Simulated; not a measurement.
## Si2W (I4/mmm): in-plane stress against strain, fitted and tested on a withheld row

System: Si2W (I4/mmm), 2 Si and 1 W in the cell. From the study “Si2W (I4/mmm) under biaxial strain in the (001) plane, that of a and b”.

Method: DFT PBEsol, scalar-relativistic, plane waves, PAW; PAW set soft_1. Settings shared by all rows: cutoff 420 eV. Spin-orbit coupling is left out, which can matter for the heavy elements here. The PAW files were made for PBE; the program adapts parts of them to the functional of the run, but their partial waves stay those of PBE, an approximation that was not tested in this session. Only the zone centre was solved, so an instability at another wavevector cannot show here.

Stress is positive in compression; energies are extrapolated to zero smearing, and E0 is that at rest; the edges not held and the atoms are relaxed in each cell; all runs use 20×20×20 k points and Methfessel-Paxton smearing of 0.2 eV.

Results; the value marked ? is withheld:

```
strain (%)  in-plane stress (GPa)
        -4                  24.40
        -3                  17.78
        -2                  11.48
        -1                   5.54
         0                   0.00
         1                  -5.13
         2                  -9.85
         3                 -14.15
         4                      ?
```

What in-plane stress should the row at strain = 4 % hold? Fit a suitable law to the other rows.

**Law.** Hooke's law makes the stress proportional to the strain at first, and higher-order elasticity bends the line, so a cubic is fitted; stress is positive in compression. In symbols, σ = c0 + c1 x + c2 x² + c3 x³, x in %, with in-plane stress in GPa.

**Fit.** Least squares on 8 rows gives c0 = 0.007013, c1 = -5.3458, c2 = 0.20052 and c3 = 0.0030051.

| strain (%) | computed | fit | computed − fit |
| --- | --- | --- | --- |
| -4 | 24.40 | 24.406 | -0.006 |
| -3 | 17.78 | 17.768 | 0.012 |
| -2 | 11.48 | 11.477 | 0.003 |
| -1 | 5.54 | 5.550 | -0.010 |
| 0 | 0.00 | 0.007 | -0.007 |
| 1 | -5.13 | -5.135 | 0.005 |
| 2 | -9.85 | -9.858 | 0.008 |
| 3 | -14.15 | -14.145 | -0.005 |

The slope at zero strain gives a biaxial modulus of −100 c1 = 535 GPa in the (001) plane, that of a and b.

**Prediction.** At strain = 4 % the law predicts -17.976 GPa. The computed value is -18.05 GPa, 0.074 below the prediction (0.4 % of it). The row lies beyond the fitted rows, so this is an extrapolation. The miss is 9.6 times the rms residual of the fit, 0.008.

Measured cost of this study's runs, whether or not they are used above (PBEsol, Si2W, 3 atoms, cutoff 420 eV), all on 4 threads of Arm Neoverse V1, shared host:

| run | k-mesh | runs | wall time |
| --- | --- | --- | --- |
| cell relaxation | 18×18×18 | 1 | 23 s |
| cell relaxation | 20×20×20 | 9 | 25 to 40 s each |
| DFPT phonons | 20×20×20 | 9 | 95 s to 1.8 min each |

[Logs are printed without paths, hosts, clocks, repeated set-up lines and the standing remarks that a program may print on its own settings, such as how far it seeks lower states.]

[Hosts, paths, dates, database ids (printed as entryN), source tags and the programs' standing remarks are cut or masked in the printed files.]
